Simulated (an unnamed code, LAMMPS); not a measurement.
# Na+ FSI- in dimethoxyethane and ethylene carbonate and a fluorinated ether (TTE), from a frame at 350 K (144 atoms): geometry optimisation

Wanted: the relaxed structure of Na+ FSI- in dimethoxyethane and ethylene carbonate and a fluorinated ether (TTE), from a frame at 350 K (144 atoms) and its electronic structure.

Method: Kohn-Sham DFT, PBE+D3(BJ), PAW (set soft_2), plane waves, in the unnamed code.

## 1. The structure

The cell holds 144 atoms: 36 F, 34 C, 22 O, 44 H, 2 N, 4 S and 2 Na. Its edges and angles: a = 12.405 Å, b = 12.405 Å, c = 12.405 Å, α = 90.0°, β = 90.0°, γ = 90.0°. 2 dimethoxyethane, 2 ethylene carbonate, 4 a fluorinated ether (TTE), 2 Na+, 2 FSI- placed at random, at 1.47 g/cm³; overlaps pushed apart, then 10 ps at 550 K with Joung-Cheatham ions (J. Phys. Chem. B 112, 9020 (2008)); MMFF94 bonds, angles, torsions, charges and radii (Halgren, J. Comput. Chem. 17, 490 (1996)) in harmonic and 12-6 forms; charges of ions scaled by 0.8. Snapshot after 30 ps at 350 K and fixed volume.

Limits known from the start: The network of contacts between molecules at the start is that of the classical potential that made the cell. Sampling is at Γ alone, for a cell whose shortest periodic width is 12 Å.

## 2. How the cell was made

A classical potential supplies the starting structure, since it reaches far longer times than DFT.

This step: classical MD, Joung-Cheatham ions (J. Phys. Chem. B 112, 9020 (2008)); MMFF94 bonds, angles, torsions, charges and radii (Halgren, J. Comput. Chem. 17, 490 (1996)) in harmonic and 12-6 forms; charges of ions scaled by 0.8 (LAMMPS 22 Jul 2025 - Update 4).

in.lmp reads:

```
# Na+ FSI- in dimethoxyethane and ethylene carbonate and a fluorinated ether (TTE)
units real
atom_style full
boundary p p p
bond_style harmonic
angle_style harmonic
dihedral_style opls
improper_style harmonic
special_bonds lj 0 0 0.5 coul 0 0 0.75
read_data data.lmp
neigh_modify delay 0 every 1 check yes one 4000
comm_modify cutoff 12.0
timestep 0.5
thermo_style custom step time temp pe press density
thermo_modify norm yes
# push overlapping molecules apart
pair_style soft 2.6
pair_coeff * * 0.0
variable a equal ramp(1,60)
fix ad all adapt 1 pair soft a * * v_a
velocity all create 550 650780 mom yes dist gaussian
fix lim all nve/limit 0.03
fix lan all langevin 550 550 50 650781 zero yes
thermo 1000
run 3000 post no
unfix ad
pair_style lj/cut/coul/long 9.0
pair_modify mix arithmetic tail yes
pair_coeff 1 1 0.0801 2.5590   # F
pair_coeff 2 2 0.0678 3.3680   # C
pair_coeff 3 3 0.0763 3.0430   # O
pair_coeff 4 4 0.0216 2.5400   # H
pair_coeff 5 5 0.0763 2.9870   # O
pair_coeff 6 6 0.0678 3.4070   # C
# [... 22 lines left out ...]
compute msd all msd com yes
thermo 7500
fix md all nvt temp 350 350 100
run 30000 post no
print "== T350: mean square displacement over the hold $(c_msd[4]:%.2f) A^2"
unfix md
uncompute msd
write_dump all custom T350.dump id type xs ys zs modify sort id
```

Started as:

```sh
> lmp -in in.lmp -log none -nocite
```

Numbers of over 12 decimals in the logs are rounded to 6 here.

Output:

```text
LAMMPS (22 Jul 2025 - Update 4)
Reading data file ...
  orthogonal box = (0 0 0) to (12.40461 12.40461 12.40461)
  144 atoms
  orthogonal box = (0 0 0) to (12.40461 12.40461 12.40461)
  134 bonds
  236 angles
  224 dihedrals
  2 impropers
   Step          Time           Temp          PotEng         Press         Density
         0   0              550            0.6656146     -1488.4557      1.4709994
      1000   500            586.90907      1.9074785      13831.543      1.4709994
      2000   1000           524.44848      1.9157911      11110.564      1.4709994
      3000   1500           536.85498      1.8562994      594.84478      1.4709994
PPPM initialization ...
  G vector (1/distance) = 0.30388887
  grid = 8 8 8
  estimated relative force accuracy = 2.6293033e-05
   Step          Time           Temp          PotEng         Press         Density
[... 14 lines left out ...]
      2000   1000           495.29591      2.1788342      3127.3644      1.4709994
   Step          Time           Temp          PotEng         Press         Density
      2000   1000           495.29591      2.1788342      3127.3644      1.4709994
[... 5 lines left out ...]
   Step          Time           Temp          PotEng         Press         Density
[... 4 lines left out ...]
   Step          Time           Temp          PotEng         Press         Density
[... 2 lines left out ...]
     30000   29000          335.3695       1.4318889      394.141        1.4709994
     37500   36500          349.76052      1.3418674     -5670.5052      1.4709994
     45000   44000          367.82547      1.3538614     -2055.2496      1.4709994
     47000   46000          374.22719      1.5341099     -3251.7261      1.4709994
== T350: mean square displacement over the hold 19.91 A^2
```

The input also reads data.lmp (atoms, bonds and types; not printed here).

## 3. Single point at the start

The forces at the start show how far the geometry lies from a minimum of this functional.

input.yaml reads:

```yaml
crystal:
  lattice:
    - [12.40461, 0.0, 0.0]
    - [0.0, 12.40461, 0.0]
    - [0.0, 0.0, 12.40461]
  atoms:
    - { symbol: F, position: [0.50128, 0.93816, 0.42627] }
    - { symbol: C, position: [0.51734, 0.98991, 0.33093] }
    - { symbol: F, position: [0.42988, 0.05669, 0.31566] }
    - { symbol: C, position: [0.51713, 0.90594, 0.24055] }
    - { symbol: F, position: [0.43176, 0.82911, 0.25445] }
    - { symbol: F, position: [0.6152, 0.85234, 0.24479] }
    - { symbol: O, position: [0.51253, 0.95422, 0.13084] }
    - { symbol: C, position: [0.48708, 0.86774, 0.05605] }
    - { symbol: C, position: [0.50505, 0.89173, 0.93932] }
    - { symbol: F, position: [0.47934, 0.80491, 0.88126] }
    - { symbol: F, position: [0.61184, 0.91134, 0.92287] }
    - { symbol: C, position: [0.44429, 0.99026, 0.90162] }
    - { symbol: F, position: [0.4685, 0.99899, 0.79262] }
    - { symbol: F, position: [0.33567, 0.97012, 0.91279] }
    - { symbol: H, position: [0.58825, 0.04042, 0.33396] }
    - { symbol: H, position: [0.55114, 0.80615, 0.07023] }
    - { symbol: H, position: [0.40517, 0.83488, 0.07157] }
    - { symbol: H, position: [0.46367, 0.06302, 0.94283] }
    - { symbol: F, position: [0.02355, 0.16325, 0.79837] }
    - { symbol: C, position: [0.96484, 0.11177, 0.72566] }
    - { symbol: F, position: [0.02027, 0.02051, 0.69824] }
    - { symbol: C, position: [0.95183, 0.18188, 0.63236] }
    - { symbol: F, position: [0.90028, 0.2743, 0.66303] }
    - { symbol: F, position: [0.89604, 0.12786, 0.55039] }
    - { symbol: O, position: [0.0493, 0.21434, 0.57745] }
    - { symbol: C, position: [0.1066, 0.28958, 0.64823] }
    - { symbol: C, position: [0.14763, 0.38095, 0.58147] }
    - { symbol: F, position: [0.06741, 0.41753, 0.51447] }
    - { symbol: F, position: [0.2385, 0.3509, 0.52532] }
    - { symbol: C, position: [0.19131, 0.46515, 0.66802] }
    - { symbol: F, position: [0.24191, 0.55297, 0.62355] }
    - { symbol: F, position: [0.10922, 0.49873, 0.72794] }
    [... 106 atom lines left out ...]
    - { symbol: S, position: [0.48392, 0.52107, 0.09936] }
    - { symbol: O, position: [0.5498, 0.60675, 0.05749] }
    - { symbol: O, position: [0.40475, 0.54265, 0.1827] }
    - { symbol: F, position: [0.57472, 0.46264, 0.16344] }
    - { symbol: Na, position: [0.53788, 0.91979, 0.59989] }
    - { symbol: Na, position: [0.33532, 0.24067, 0.35227] }
kpoints:
  mp_grid: { grid: [1, 1, 1] }
hamiltonian:
  xc: pbe
  dispersion: d3bj
scf:
  occupations: { method: fermi_dirac, width: 0.05 }
output:
  forces: true
  stress: true
  populations: true
  dos:
    method: { smearing: { sigma: 0.15 } }
    de: 0.1
    projected: { site_lists: { C: [C], F: [F], H: [H], "N": ["N"], Na: [Na] } }
  eigenvalues: true
```

Started as:

```sh
> dft run input.yaml --threads 4 --pin off --max-ram 8192MiB --backend cpu --events-out ev --progress --plain --runs-dir out
```

Output:

```text
Engine: dft, x86_64-unknown-linux-gnu
Pseudopotentials: kind: paw
Pseudopotential: F, paw, valence charge 7, recommended cutoff 420 eV (normal), F.paw
Pseudopotential: C, paw, valence charge 4, recommended cutoff 420 eV (normal), C.paw
Pseudopotential: O, paw, valence charge 6, recommended cutoff 420 eV (normal), O.paw
Pseudopotential: H, paw, valence charge 1, recommended cutoff 420 eV (normal), H.paw
Pseudopotential: N, paw, valence charge 5, recommended cutoff 420 eV (normal), N.paw
Pseudopotential: S, paw, valence charge 6, recommended cutoff 420 eV (normal), S.paw
Pseudopotential: Na, paw, valence charge 9, recommended cutoff 420 eV (normal), Na.paw
[... 5 lines on functional and potentials left out ...]
Crystal: 144 atoms, lattice volume = 1908.751 Å³
Basis set: ecut = 420 eV, 37385 PW (Γ), exchange–correlation on 180×180×180 points (8 copies of the dense FFT grid, shifted against one another)
Bands: 452, of which v1, the nominal top of the filled ones, is band 308 counted from 1 (307 counted from 0)
Symmetry: 1 space group operations
Space group: P1 (ITA 1), of the structure as read, at distance tolerance 1.2e-4 Å
k-points: 1
[... 15 lines on functional and potentials left out ...]
Initial density: superposition of atomic densities (neutral atoms: chi_scale 0, normalization atom), corrected by the library's trained network
Initial wavefunctions: pseudopotential atomic-orbital guess
Functional: x = pbe(κ = 0.804, μ = 0.219515), c = pbe(β = 0.066725)
SCF iter   1: F=—  HF=-58134.275190 eV  |F-HF|=—  |Δ(HF+E_count)|=         —  Δρ=5.80e-3  dr2=7.74e-1  ethr=1.77e-3  ⟨swp⟩=6.0  Hψ=1936  notcnv=0  defer=109
preconditioner: auto → Resta (q_TF=auto, 2.260 Å⁻¹)  ε∞=2.4  [insulator: Δε(μ)=4.768 eV  Ē_g=17.439 eV  σ=0.050 eV  W_gap=1.00  n_scr=364 (ndim 8)  ℏωp=20.7 eV  f_vac=0.355  D(μ)=0.00/eV (n_scr^D=0)  ε∞_Penn≈2.4]
SCF iter   2: F=—  HF=-58134.059872 eV  |F-HF|=—  |Δ(HF+E_count)|=   2.15e-1  Δρ=3.00e-3  dr2=1.73e-1  ethr=1.26e-4  ⟨swp⟩=3.0  Hψ=775  notcnv=0  defer=137
SCF iter   3: F=—  HF=-58134.034114 eV  |F-HF|=—  |Δ(HF+E_count)|=   2.58e-2  Δρ=1.37e-3  dr2=5.64e-2  ethr=2.81e-5  ⟨swp⟩=2.0  Hψ=583  notcnv=0  defer=137
SCF iter   4: F=—  HF=-58134.019795 eV  |F-HF|=—  |Δ(HF+E_count)|=   1.43e-2  Δρ=6.00e-4  dr2=8.63e-3  ethr=9.15e-6  ⟨swp⟩=2.0  Hψ=773  notcnv=0  defer=138
SCF iter   5: F=—  HF=-58134.017840 eV  |F-HF|=—  |Δ(HF+E_count)|=   1.96e-3  Δρ=3.45e-4  dr2=2.14e-3  ethr=1.40e-6  ⟨swp⟩=3.0  Hψ=585  notcnv=0  defer=138
SCF iter   6: F=—  HF=-58134.017391 eV  |F-HF|=—  |Δ(HF+E_count)|=   4.49e-4  Δρ=1.09e-4  dr2=2.25e-4  ethr=3.48e-7  ⟨swp⟩=3.0  Hψ=585  notcnv=0  defer=138
SCF iter   7: F=—  HF=-58134.017376 eV  |F-HF|=—  |Δ(HF+E_count)|=   1.52e-5  Δρ=4.78e-5  dr2=4.00e-5  ethr=3.65e-8  ⟨swp⟩=2.0  Hψ=575  notcnv=0  defer=138
SCF iter   8: F=—  HF=-58134.021843 eV  |F-HF|=—  |Δ(HF+E_count)|=   4.47e-3  Δρ=1.82e-5  dr2=6.07e-6  ethr=6.50e-9  ⟨swp⟩=2.0  Hψ=622  notcnv=0  defer=138
SCF iter   9: F=—  HF=-58134.021843 eV  |F-HF|=—  |Δ(HF+E_count)|=   6.31e-8  Δρ=6.92e-6  dr2=9.14e-7  ethr=9.86e-10  ⟨swp⟩=2.0  Hψ=575  notcnv=0  defer=138
SCF iter  10: F=—  HF=-58134.021843 eV  |F-HF|=—  |Δ(HF+E_count)|=   7.03e-8  Δρ=2.97e-6  dr2=1.63e-7  ethr=1.48e-10  ⟨swp⟩=2.0  Hψ=609  notcnv=0  defer=138
SCF iter  11: F=-58134.021843 eV  HF=-58134.021843 eV  |F-HF|=8.60e-9  |Δ(HF+E_count)|=   2.86e-8  Δρ=8.71e-7  dr2=1.79e-8  ethr=1.62e-11  ⟨swp⟩=16.0  Hψ=2764  notcnv=0
SCF 1 converged in 11 iterations: F = -58134.021843 eV  dr2 = 1.79e-8
  greatest PAW one-centre occupation: 0.999 electrons in one spin orbital (limit 2), on the Na atom at site 143 (counted from 0), in its partial waves of l = 0
SCF converged after 11 iterations
Free energy (F): -58134.021843 eV
Harris-Foulkes:  -58134.021843 eV  (|F-HF|=8.60e-9)
Internal energy: -58134.021843 eV  (E = F + TS)
E sigma→0 (E₀):  -58134.021843 eV
Fermi energy:    2.006229 eV
--- Per-component energies (eV) ---
  E_band       = -6379.650282
  E_kinetic    = 15937.409189
  E_local      = -71561.877375  (includes V_loc(G=0)·N_el)
  E_nonlocal   = 5112.022804
  E_hartree    = 28270.238892
  E_xc         = -7078.289613
  E_vxc        = -8846.461735  (∫ρ·V_xc dr)
  E_paw        = -17277.999384  (= ΣΔE_a)
  E_vpaw       = -3561.288896  (= ΣTr[D̂ρ^β])
  E_aug_tail   = 0.067192  (compensation charges beyond the density's cutoff)
  E_ewald      = -11528.663237
  E_disp       = -6.930312  (pairwise vdW)
  E_smearing   = -0.000000  (= −TS)
  E_closure    = 0.000000  (closes the sum)
  Σ components = -58134.021843   (vs F -58134.021843, Δ=0.00e0)
--- Forces (eV/Å), atoms counted from 1 ---
  atom   1  F      0.57079247    -0.15869157    -0.66873220
  atom   2  C     -1.42002222     0.58931055    -0.35692126
  atom   3  F      0.28717998    -0.16012002    -0.14063203
  atom   4  C     -0.22873186    -0.96702624    -2.81238728
  atom   5  F      2.13514879     1.68108818    -0.15682303
  atom   6  F     -0.99820039    -0.07336670     0.42434817
  atom   7  O     -0.75023635    -0.73088351     2.12754861
  atom   8  C      0.75515485    -1.52330423     1.29188633
  atom   9  C     -0.17113429     1.36276578     1.04764958
  atom  10  F     -0.43746275    -0.73736877    -0.41273004
  atom  11  F      0.65649240     0.07281295    -0.32413150
  atom  12  C     -0.80273142    -1.08182441    -1.68003248
  atom  13  F     -0.64143725     0.05546787     0.41144476
  atom  14  F      0.29986448     0.20055468    -0.13000769
[...]
atom 143  Na     0.02157336    -0.09453842     0.45984332
  atom 144  Na    -0.19919943     0.19580640    -0.19460896
  max |Σ_I F_I| component: 6.23e-5 eV/Å
--- Stress (GPa, compression-positive) ---
        1.263309      -0.458349       0.908380
       -0.458348       2.289456      -0.173166
        0.908380      -0.173166       0.889204
  P = ⅓ Tr σ = 1.4807 GPa (14.807 kbar)
--- Band table (eV) ---
  k-point 0: bands = ["-50.5313", "-50.1803", "-27.4080", "-27.3067", [... 436 levels ...], "10.2326", "10.2752", "10.3200", "10.3574", "10.3741", "10.4241", "10.4328", "10.4897", "10.5424", "10.5967", "10.6676", "10.6853"]
--- Löwdin populations: 144 sites ---
  site symbol       q [e]
     0      F      7.2271
     1      C      3.5301
     2      F      7.2398
[...]
143     Na      8.2041
  spilling = 0.012417 (of n_electrons = 616.000000)
```

It took 18 s on 4 threads of Intel Xeon 6975P-C (Granite Rapids), shared host; peak memory 2.8 GiB; 64 s of CPU time.

Numbers from this run:

* free energy: -58134.0218 eV
* free energy per atom: -403.7085 eV/atom
* SCF cycles: 11
* pressure: 1.481 GPa
* r.m.s. force component: 1.187 eV/Å
* longest force: 7.516 eV/Å
* Fermi energy: 2.006 eV
* gap (highest filled to lowest empty level): 4.431 eV
* spilling of the projection: 0.01242

The r.m.s. force component of 1.2 eV/Å and the pressure of 1.5 GPa set the starting point.

Neighbours are counted within 1.34 Å (H-C), 1.62 Å (F-C), 1.98 Å (F-S), 2.61 Å (F-Na), 1.85 Å (C-C), 1.73 Å (C-O), 1.88 Å (O-S), 3.02 Å (O-Na), 2.02 Å (S-N).

Length of the force by element and coordination:

```tsv
element	coordination	atoms	mean length of the force (eV/Å)	spread	least	most
C	all	34	2.29	1.07	0.766	4.85
C	3	2	3.23	0.843	2.38	4.07
C	4	32	2.23	1.05	0.766	4.85
F	all	36	1.35	0.699	0.252	2.98
F	1	32	1.37	0.706	0.252	2.98
F	2	4	1.22	0.624	0.358	1.91
H	all	44	1.12	0.663	0.148	3.87
N	all	2	2.19	1.26	0.927	3.46
Na	all	2	0.405	0.0648	0.340	0.47
Na	5	1	0.340	0	0.340	0.340
Na	6	1	0.47	0	0.47	0.47
O	all	22	2.09	1.01	0.601	4.13
O	1	5	2.20	1.16	0.631	3.94
O	2	15	2.14	0.987	0.601	4.13
O	3	2	1.48	0.485	0.993	1.96
S	all	4	4.23	2.75	1.41	7.52
```

(Continued in part 2 of 3.)

[Logs are printed without paths, hosts, clocks, repeated set-up lines and the standing remarks that a program may print on its own settings, such as how far it seeks lower states.]

[Hosts, paths, dates, database ids (printed as entryN), source tags and the programs' standing remarks are cut or masked in the printed files.]

[The MMFF94 radii named for the starting cell were scaled by 0.96; in molecules described by MMFF94, hydrogen bound to N, O or S took a small fixed 12-6 site in their place.]
